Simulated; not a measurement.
Computed results, one entry a study.

```
YSn3 (Pm-3m): phonon-mediated transition temperature
1.0
     4.64945    0.00000    0.00000
     0.00000    4.64945    0.00000
     0.00000    0.00000    4.64945
Y Sn
1 3
Direct
  0.00000 0.00000 0.00000
  0.00000 0.50000 0.50000
  0.50000 0.00000 0.50000
  0.50000 0.50000 0.00000
# method: DFT PBEsol, scalar-relativistic, plane waves, PAW
# program: unnamed code
# settings of one run: cutoff 420 eV, 6×6×6 k-mesh, Methfessel-Paxton occupations, smearing width 0.2 eV, 8×8×8 scattering mesh, 2×2×2 q-mesh
# cost: 6 runs, 5.5 min in all on 8 threads of Arm Neoverse V2, shared host (the runs of this entry)
# notes: By the run’s own test λ is not converged in the fine mesh: it moves by 17 % between the two finest. The run’s transport test calls it not converged in the mesh; ρ(300 K) moves by 4 % in the component that moves most. μ* is a typed number, phonons are harmonic, and spin fluctuations are left out; at μ* = 0.13 McMillan’s formula turns 1 % in λ into about 2.0 % in Tc.
# meshes: q 2×2×2, k 6×6×6, scattering 8×8×8
# coupling constant λ: 0.906
# log mean phonon energy ħω_log: 8.37 meV
# Allen–Dynes Tc at μ* = 0.1: 6.08 K
# Allen–Dynes Tc at μ* = 0.13: 5.07 K
# anisotropic Eliashberg Tc at μ* = 0.1: 5.74 K
# anisotropic Eliashberg Tc at μ* = 0.13: 4.65 K
```

[Logs are printed without paths, hosts, clocks, repeated set-up lines and the standing remarks that a program may print on its own settings, such as how far it seeks lower states.]

[Hosts, paths, dates, database ids (printed as entryN), source tags and the programs' standing remarks are cut or masked in the printed files.]
